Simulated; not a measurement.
**Tl_B in BP (F-43m), charge 0**

Aim: the structure, spin and electronic states of Tl_B in BP (F-43m) with charge 0. The model is a cell of 54 host atoms with 1 B taken out and 1 Tl put in.

Main program and level: unnamed code; plane-wave PAW DFT, r2SCAN; relaxation and single points of a defect supercell.

## 1. Starting point

The cell holds 54 atoms: 26 B, 27 P and 1 Tl. Cell: a = 9.623 Å, b = 9.623 Å, c = 9.623 Å, α = 60.0°, β = 60.0°, γ = 60.0°. It derives from BP (space group F-43m). Nearest the centre at fractional (0.667, 0.333, 0.667): Tl47 at 0.00 Å, P22 at 1.96 Å, P40 at 1.96 Å, P24 at 1.96 Å, P28 at 1.96 Å, B41 at 3.21 Å, B35 at 3.21 Å, B29 at 3.21 Å.

Known beforehand: the electronic dielectric constant, 9.31, and the static one, 9.42, computed on the host (DFPT, PBEsol, on the r2SCAN cell), and a cell off the functional's own equilibrium shifts the ionic part.

The cell's shortest repeat is 9.6 Å.

## 2. Relaxation, r2SCAN

Each atom starts 0.05 Å or so off its site in a random direction: a symmetric start keeps its symmetry, and would miss off-centre moves and Jahn–Teller distortions. Forces are taken on a 2×2×2 shifted mesh.

File q0.relax/input.yaml:

```yaml
crystal:
  lattice:
    - [0.0, 6.80455623, 6.80455623]
    - [6.80455623, 0.0, 6.80455623]
    - [6.80455623, 6.80455623, 0.0]
  atoms:
    - { symbol: B, position: [0.0, 0.0, 0.0] }
    - { symbol: P, position: [0.25, 0.25, 0.25] }
    - { symbol: B, position: [0.0, 0.0, 0.33333333] }
    - { symbol: P, position: [0.25, 0.25, 0.58333333] }
    - { symbol: B, position: [0.0, 0.0, 0.66666667] }
    - { symbol: P, position: [0.25, 0.25, 0.91666667] }
    - { symbol: B, position: [0.0, 0.33333333, 0.0] }
    - { symbol: P, position: [0.25, 0.58333333, 0.25] }
    - { symbol: B, position: [0.0, 0.33333333, 0.33333333] }
    - { symbol: P, position: [0.25, 0.58333333, 0.58333333] }
    - { symbol: B, position: [0.0, 0.33333333, 0.66666667] }
    - { symbol: P, position: [0.25, 0.58333333, 0.91666667] }
    - { symbol: B, position: [0.0, 0.66666667, 0.0] }
    - { symbol: P, position: [0.25, 0.91666667, 0.25] }
    - { symbol: B, position: [0.0, 0.66666667, 0.33333333] }
    - { symbol: P, position: [0.25, 0.91666667, 0.58333333] }
    - { symbol: B, position: [0.0, 0.66666667, 0.66666667] }
    - { symbol: P, position: [0.25, 0.91666667, 0.91666667] }
    - { symbol: B, position: [0.33333333, 0.0, 0.0] }
    - { symbol: P, position: [0.58333333, 0.25, 0.25] }
    - { symbol: B, position: [0.33333333, 0.0, 0.33333333] }
    - { symbol: P, position: [0.58333333, 0.25, 0.58333333] }
    - { symbol: B, position: [0.33333333, 0.0, 0.66666667] }
    - { symbol: P, position: [0.58333333, 0.25, 0.91666667] }
    - { symbol: B, position: [0.33333333, 0.33333333, 0.0] }
    - { symbol: P, position: [0.58333333, 0.58333333, 0.25] }
    - { symbol: B, position: [0.33333333, 0.33333333, 0.33333333] }
    - { symbol: P, position: [0.58333333, 0.58333333, 0.58333333] }
    - { symbol: B, position: [0.33333333, 0.33333333, 0.66666667] }
    - { symbol: P, position: [0.58333333, 0.58333333, 0.91666667] }
    - { symbol: B, position: [0.33333333, 0.66666667, 0.0] }
    - { symbol: P, position: [0.58333333, 0.91666667, 0.25] }
    - { symbol: B, position: [0.33333333, 0.66666667, 0.33333333] }
    - { symbol: P, position: [0.58333333, 0.91666667, 0.58333333] }
    - { symbol: B, position: [0.33333333, 0.66666667, 0.66666667] }
    - { symbol: P, position: [0.58333333, 0.91666667, 0.91666667] }
    - { symbol: B, position: [0.66666667, 0.0, 0.0] }
    - { symbol: P, position: [0.91666667, 0.25, 0.25] }
    - { symbol: B, position: [0.66666667, 0.0, 0.33333333] }
    - { symbol: P, position: [0.91666667, 0.25, 0.58333333] }
    - { symbol: B, position: [0.66666667, 0.0, 0.66666667] }
    - { symbol: P, position: [0.91666667, 0.25, 0.91666667] }
    - { symbol: B, position: [0.66666667, 0.33333333, 0.0] }
    - { symbol: P, position: [0.91666667, 0.58333333, 0.25] }
    - { symbol: B, position: [0.66666667, 0.33333333, 0.33333333] }
    - { symbol: P, position: [0.91666667, 0.58333333, 0.58333333] }
    - { symbol: Tl, position: [0.66666667, 0.33333333, 0.66666667] }
    - { symbol: P, position: [0.91666667, 0.58333333, 0.91666667] }
    - { symbol: B, position: [0.66666667, 0.66666667, 0.0] }
    - { symbol: P, position: [0.91666667, 0.91666667, 0.25] }
    - { symbol: B, position: [0.66666667, 0.66666667, 0.33333333] }
    - { symbol: P, position: [0.91666667, 0.91666667, 0.58333333] }
    - { symbol: B, position: [0.66666667, 0.66666667, 0.66666667] }
    - { symbol: P, position: [0.91666667, 0.91666667, 0.91666667] }
  host:
    repeats: [3, 3, 3]
    atoms:
      - { symbol: B, position: [0.0, 0.0, 0.0] }
      - { symbol: P, position: [0.75, 0.75, 0.75] }
basis:
  ecutwfc: 500
  xc_grid: 2
hamiltonian:
  xc: r2scan
  pseudopotentials: { kind: paw, paw: { folder: soft_1 } }
kpoints:
  mp_grid: { grid: [2, 2, 2], shift: [0.5, 0.5, 0.5] }
scf:
  occupations: { method: fixed }
  max_iter: 100
output:
  forces: true
  charged_corrections:
    epsilon: 9.31
    static_epsilon: 9.42
    defect_position: [0.666667, 0.333333, 0.666667]
relax:
  f_tol: 0.02
  max_steps: 80
  random_displacement: { amplitude: 0.05, seed: 8993 }
checkpoint:
  write: "../q0.relax.run"
  compress: false
  write_wavefunctions: true
  write_every: 100000
```

Launch:

```console
dft run input.yaml --threads 4 --pin off --max-ram 7536MiB --backend cpu --events-out ev --progress --plain --runs-dir out
```

Numbers of over 12 decimals in the logs are rounded to 6 here.

What it wrote:

```text
[... repeated set-up lines and file paths are left out, and long positions are rounded to six places ...]
Engine: dft, aarch64-unknown-linux-gnu
Pseudopotentials: kind: paw
Pseudopotential: B, paw, valence charge 3, recommended cutoff 500 eV (meta_gga), soft_1/B.paw
Pseudopotential: P, paw, valence charge 5, recommended cutoff 500 eV (meta_gga), soft_1/P.paw
Pseudopotential: Tl, paw, valence charge 13, recommended cutoff 500 eV (meta_gga), soft_1/Tl.paw
Functional definition: r2SCAN
  parameter k0 = 0.174
  parameter k1 = 0.065
  parameter a1 = 4.9479
  exchange = r2scan_x(k0 = k0, k1 = k1, a1 = a1)
  correlation = r2scan_c
Crystal: 54 atoms, lattice volume = 630.129 Å³
Basis set: ecut = 500 eV, 16049 PW (Γ), exchange–correlation on 144×144×144 points (8 copies of the dense FFT grid, shifted against one another)
Bands: 167, of which v1, the nominal top of the filled ones, is band 113 counted from 1 (112 counted from 0)
Symmetry: 1 space group operations
k-points: 4 of 8 (time reversal used)
Non-local potential: B, projectors of the file, l = 0: 2, l = 1: 2, l = 2: 1
Non-local potential: P, projectors of the file, l = 0: 2, l = 1: 2, l = 2: 1
Non-local potential: Tl, projectors of the file, l = 0: 2, l = 1: 2, l = 2: 2, l = 3: 1
PAW form: soft (Blöchl's): semilocal exchange-correlation on the pseudo side does not see the compensation charge
PAW frozen core: B, regenerated for the run's functional (the file was generated under x = pbe(κ = 0.804, μ = 0.219515), c = pbe(β = 0.066725))
PAW frozen core: P, regenerated for the run's functional (the file was generated under x = pbe(κ = 0.804, μ = 0.219515), c = pbe(β = 0.066725))
PAW frozen core: Tl, regenerated for the run's functional (the file was generated under x = pbe(κ = 0.804, μ = 0.219515), c = pbe(β = 0.066725))
PAW one-centre angular grid: B, 302 points (default); XC on 223 of its mesh's 2233 points in the sphere
PAW one-centre angular grid: P, 302 points (default); XC on 160 Gauss nodes
PAW one-centre angular grid: Tl, 590 points (default); XC on 160 Gauss nodes
Initial density: superposition of atomic densities (chi_scale 0.1, normalization cell, long waves kept (reshape's long-wave potential 0.14 eV rms))
Initial wavefunctions: pseudopotential atomic-orbital guess
Functional: x = r2scan, c = r2scan; τ floored in thin density (d = 2e-4 eV/Å³)
SCF iter   1: F=—  HF=-36047.506286 eV  |F-HF|=—  |Δ(HF+E_count)|=         —  Δρ=8.56e-2  dr2=5.06e1  dr2_τ=5.75e0  ethr=3.10e-3  ⟨swp⟩=6.8  Hψ=2607  notcnv=0  defer=193
preconditioner: auto → Resta (q_TF=auto, 2.300 Å⁻¹)  ε∞=4.3  [insulator: Δε(μ)=2.236 eV  Ē_g=12.160 eV  n_scr=136 (ndim 8)  ℏωp=22.2 eV  f_vac=0.000  ε∞_Penn≈4.3]
SCF iter   2: F=—  HF=-36038.313100 eV  |F-HF|=—  |Δ(HF+E_count)|=    9.19e0  Δρ=4.29e-2  dr2=1.11e1  dr2_τ=2.39e-1  ethr=3.10e-3  ⟨swp⟩=3.0  Hψ=1176  notcnv=0  defer=201
SCF iter   3: F=—  HF=-36037.231379 eV  |F-HF|=—  |Δ(HF+E_count)|=    1.08e0  Δρ=8.41e-3  dr2=4.84e-1  dr2_τ=1.90e-2  ethr=3.10e-3  ⟨swp⟩=3.5  Hψ=1129  notcnv=0  defer=202
SCF iter   4: F=—  HF=-36037.249258 eV  |F-HF|=—  |Δ(HF+E_count)|=   1.79e-2  Δρ=1.47e-3  dr2=1.14e-2  dr2_τ=7.50e-4  ethr=2.14e-4  ⟨swp⟩=4.0  Hψ=985  notcnv=0  defer=208
SCF iter   5: F=—  HF=-36037.253252 eV  |F-HF|=—  |Δ(HF+E_count)|=   3.99e-3  Δρ=3.49e-4  dr2=9.19e-4  dr2_τ=6.37e-5  ethr=5.04e-6  ⟨swp⟩=3.5  Hψ=960  notcnv=0  defer=208
SCF iter   6: F=—  HF=-36037.253143 eV  |F-HF|=—  |Δ(HF+E_count)|=   1.09e-4  Δρ=6.30e-5  dr2=2.48e-5  dr2_τ=2.27e-6  ethr=4.06e-7  ⟨swp⟩=2.5  Hψ=1126  notcnv=0  defer=208
SCF iter   7: F=-36037.253145 eV  HF=-36037.253145 eV  |F-HF|=3.16e-7  |Δ(HF+E_count)|=   2.19e-6  Δρ=1.39e-5  dr2=1.08e-6  dr2_τ=8.49e-8  ethr=4.42e-9  ⟨swp⟩=6.0  Hψ=2472  notcnv=0
SCF 1 converged in 7 iterations: F = -36037.253145 eV  dr2 = 1.08e-6
  greatest PAW one-centre occupation: 0.954 electrons in one spin orbital (limit 2), on the Tl atom at site 46 (counted from 0), in its partial waves of l = 2
relax step   1: F+E_penalty+E_count = -36037.25314483 eV  Δ(F+E_penalty+E_count) = +0.000e0 eV  max|allowed force component| = 1.092e1 eV/Å  Δτ_max = 0.0000 Å  (7 SCF iters, dr2 threshold 1.00e-5 eV, accepted)
[... the SCF cycles and remarks between the steps are left out from here to the last step ...]
relax step   2: F+E_penalty+E_count = -36045.49691844 eV  Δ(F+E_penalty+E_count) = -8.244e0 eV  max|allowed force component| = 3.799e0 eV/Å  Δτ_max = 0.1978 Å  (5 SCF iters, dr2 threshold 1.00e-4 eV, accepted)
relax step   3: F+E_penalty+E_count = -36047.84237955 eV  Δ(F+E_penalty+E_count) = -2.345e0 eV  max|allowed force component| = 2.422e-1 eV/Å  Δτ_max = 0.1801 Å  (5 SCF iters, dr2 threshold 1.00e-4 eV, accepted)
relax step   4: F+E_penalty+E_count = -36047.87721637 eV  Δ(F+E_penalty+E_count) = -3.484e-2 eV  max|allowed force component| = 6.438e-2 eV/Å  Δτ_max = 0.0197 Å  (5 SCF iters, dr2 threshold 3.67e-6 eV, accepted)
SCF iter   1: F=—  HF=-36047.878505 eV  |F-HF|=—  |Δ(HF+E_count)|=         —  Δρ=2.08e-4  dr2=2.63e-4  dr2_τ=1.51e-4  ethr=1.48e-6  ⟨swp⟩=5.0  Hψ=1357  notcnv=0  defer=207
SCF iter   2: F=—  HF=-36047.878577 eV  |F-HF|=—  |Δ(HF+E_count)|=   7.20e-5  Δρ=1.13e-4  dr2=5.92e-5  dr2_τ=6.53e-7  ethr=1.16e-7  ⟨swp⟩=2.2  Hψ=921  notcnv=0  defer=207
SCF iter   3: F=—  HF=-36047.878361 eV  |F-HF|=—  |Δ(HF+E_count)|=   2.16e-4  Δρ=1.67e-5  dr2=1.35e-6  dr2_τ=7.31e-8  ethr=2.62e-8  ⟨swp⟩=2.8  Hψ=1053  notcnv=0  defer=207
SCF iter   4: F=-36047.878361 eV  HF=-36047.878361 eV  |F-HF|=1.45e-8  |Δ(HF+E_count)|=   2.72e-7  Δρ=3.52e-6  dr2=7.22e-8  dr2_τ=6.00e-9  ethr=4.42e-11  ⟨swp⟩=6.0  Hψ=2294  notcnv=0
SCF 5 converged in 4 iterations: F = -36047.878361 eV  dr2 = 7.22e-8
relax step   5: F+E_penalty+E_count = -36047.87836130 eV  Δ(F+E_penalty+E_count) = -1.145e-3 eV  max|allowed force component| = 1.200e-2 eV/Å  Δτ_max = 0.0032 Å  (4 SCF iters, accepted)
NSCF: frozen V_eff on 4 k-points
the band table was solved once a step of the walk had ended and its energy, with any forces and stress, was formed, with the checks that follow a solve (4074 applications of the Hamiltonian). They found nothing against the state; [...]
iter 1 solved again at ethr=3.19e-11 eV; its pass at ethr=3.10e-3 eV (dr2=7.22e-8 eV) is discarded
SCF iter   1: F=—  HF=-36047.878361 eV  |F-HF|=—  |Δ(HF+E_count)|=         —  Δρ=3.52e-6  dr2=7.22e-8  dr2_τ=5.99e-9  ethr=3.19e-11  ⟨swp⟩=1.0  Hψ=1868  notcnv=0
SCF iter   2: F=-36047.878361 eV  HF=-36047.878361 eV  |F-HF|=7.50e-9  |Δ(HF+E_count)|=   1.61e-8  Δρ=2.14e-6  dr2=2.65e-8  dr2_τ=3.46e-10  ethr=3.19e-11  ⟨swp⟩=4.0  Hψ=1588  notcnv=0
SCF 6 converged in 2 iterations: F = -36047.878361 eV  dr2 = 2.65e-8
NSCF: frozen V_eff on 4 k-points
the band table was solved once a step of the walk had ended and its energy, with any forces and stress, was formed, with the checks that follow a solve (2517 applications of the Hamiltonian). They found nothing against the state; [...]
SCF converged after 2 iterations
Free energy (F): -36047.878361 eV
Harris-Foulkes:  -36047.878361 eV  (|F-HF|=7.50e-9)
Internal energy: -36047.878361 eV  (E = F + TS)
E sigma→0 (E₀):  -36047.878361 eV
Fermi energy:    9.990006 eV
--- Per-component energies (eV) ---
  E_band       = 584.512005
  E_kinetic    = 3516.543436
  E_local      = -2653.877141  (includes V_loc(G=0)·N_el)
  E_nonlocal   = 1360.432420
  E_hartree    = 898.918112
  E_xc         = -2894.885509
  E_vxc        = -3053.523817  (∫ρ·V_xc dr)
  E_paw        = -27568.603578  (= ΣΔE_a)
  E_vpaw       = -524.728495  (= ΣTr[D̂ρ^β])
  E_aug_tail   = -0.000009  (compensation charges beyond the density's cutoff)
  E_vtau       = 141.830439  (kinetic-family band-sum trace: ∫τ·v_τ [+ j·A + Jᵃ·Aᵃ] dr)
  E_ewald      = -8704.513407
  E_core_change = -1.892685  (= ΣΔE_core)
  E_smearing   = -0.000000  (= −TS)
  E_closure    = 0.000000  (closes the sum)
  Σ components = -36047.878361   (vs F -36047.878361, Δ=0.00e0)
--- Forces (eV/Å), atoms counted from 1 ---
  atom   1  B     -0.00052434     0.00000468    -0.00046766
  atom   2  P     -0.00018620     0.00019852     0.00419281
  [... 19 atoms left out ...]
  atom  22  P      0.00897044     0.00766731     0.00484951
  [... 1 atom left out ...]
  atom  24  P     -0.00251365     0.00449088     0.00654602
  atom  25  B      0.00545748    -0.00479506    -0.00549057
  [... 2 atoms left out ...]
  atom  28  P     -0.00226327     0.01202811     0.00034400
  atom  29  B      0.00446878     0.00236448     0.00010124
  [... 5 atoms left out ...]
  atom  35  B      0.00256136    -0.00478590    -0.00347400
  [... 4 atoms left out ...]
  atom  40  P      0.00579825    -0.00087547    -0.00209899
  atom  41  B     -0.00163082     0.00556408    -0.00056809
  [... 3 atoms left out ...]
  atom  45  B      0.00166534     0.00039258     0.01004345
  [... 1 atom left out ...]
  atom  47  Tl    -0.00748188    -0.01032467    -0.00989233
  [... 7 atoms left out ...]
  max |Σ_I F_I| component: 5.61e-3 eV/Å
--- Band table (eV) ---
  k-point 0: bands = ["-6.6019", "-5.5914", "-5.0341", "-5.0337", [... 159 left out ...] "15.9976", "16.2300", "16.2402", "16.2403"]
  k-point 1: bands = ["-6.2633", "-5.9134", "-5.5697", "-5.2952", [... 159 left out ...] "16.0634", "16.1960", "16.2270", "16.2688"]
  [... further k-points left out ...]
--- Relaxed structure (5 steps of the walk, 5 accepted, 0 SCFs on fresh bases) ---
  F+E_penalty+E_count = -36047.87836130 eV   max|allowed force component| = 1.200e-2 eV/Å
  atoms:
    - { symbol: B, position: [-0.000448, 0.000502, 0.000673] }
    - { symbol: P, position: [0.247895, 0.252057, 0.249019] }
    [... 19 atoms left out ...]
    - { symbol: P, position: [0.567873, 0.236015, 0.568959] }
    [... 1 atom left out ...]
    - { symbol: P, position: [0.568103, 0.236324, 0.960822] }
    - { symbol: B, position: [0.327373, 0.333910, 0.006096] }
    [... 2 atoms left out ...]
    - { symbol: P, position: [0.568090, 0.627953, 0.569220] }
    - { symbol: B, position: [0.327507, 0.333762, 0.666719] }
    [... 5 atoms left out ...]
    - { symbol: B, position: [0.327354, 0.673122, 0.666909] }
    [... 4 atoms left out ...]
    - { symbol: P, position: [0.959784, 0.236285, 0.569222] }
    - { symbol: B, position: [0.665608, -0.004334, 0.666724] }
    [... 3 atoms left out ...]
    - { symbol: B, position: [0.665614, 0.333731, 0.328617] }
    [... 1 atom left out ...]
    - { symbol: Tl, position: [0.665841, 0.333983, 0.666861] }
    [... 7 atoms left out ...]
```

Run time: 4 min. Hardware: 4 threads of Arm Neoverse N1, shared host; peak memory 3.1 GiB; 16 min of CPU time.

Relaxation path:

| step | energy less that of the first step (eV) | largest force component (eV/Å) |
| --- | --- | --- |
| 1 | 0.0000 | 10.9160 |
| 2 | -8.2438 | 3.7989 |
| 3 | -10.5892 | 0.2422 |
| 4 | -10.6241 | 0.0644 |
| 5 | -10.6252 | 0.0120 |

The atoms that moved most (Å, from the sites as typed, ahead of the random displacement, the mean shift of all atoms taken out):

| atom | dx | dy | dz | length |
| --- | --- | --- | --- | --- |
| P22 | -0.201 | -0.201 | -0.201 | 0.348 |
| P28 | 0.200 | -0.197 | 0.200 | 0.345 |
| P40 | -0.197 | 0.200 | 0.200 | 0.344 |
| P24 | 0.200 | 0.199 | -0.197 | 0.344 |
| B11 | -0.002 | 0.038 | 0.038 | 0.053 |
| B43 | 0.037 | 0.037 | -0.002 | 0.053 |
| B53 | 0.037 | -0.002 | 0.038 | 0.053 |
| B51 | 0.003 | -0.037 | 0.038 | 0.053 |

The largest force component ends at 0.0120 eV/Å, within the tolerance of 0.02 eV/Å. The energy fell by 10.63 eV, counted from the randomly displaced start.

Neighbours of Tl47 at the end:

| atom | distance (Å) |
| --- | --- |
| P22 | 2.309 |
| P40 | 2.310 |
| P24 | 2.310 |
| P28 | 2.310 |
| B45 | 3.257 |
| B41 | 3.257 |
| B29 | 3.258 |
| B9 | 3.260 |
| B51 | 3.260 |
| B5 | 3.260 |
| B35 | 3.260 |
| B37 | 3.261 |
| B25 | 3.261 |
| B53 | 3.263 |
| B11 | 3.263 |
| B43 | 3.263 |

(Continued in part 2 of 2.)

[Logs are printed without paths, hosts, clocks, repeated set-up lines and the standing remarks that a program may print on its own settings, such as how far it seeks lower states.]

[Hosts, paths, dates, database ids (printed as entryN), source tags and the programs' standing remarks are cut or masked in the printed files.]

[A defect's name tells the site on which it was built; relaxed atoms can leave that site.]

[For some hosts the program warned that the k-mesh of the response run may be too coarse for force constants and the static dielectric constant; such warnings are not shown here.]
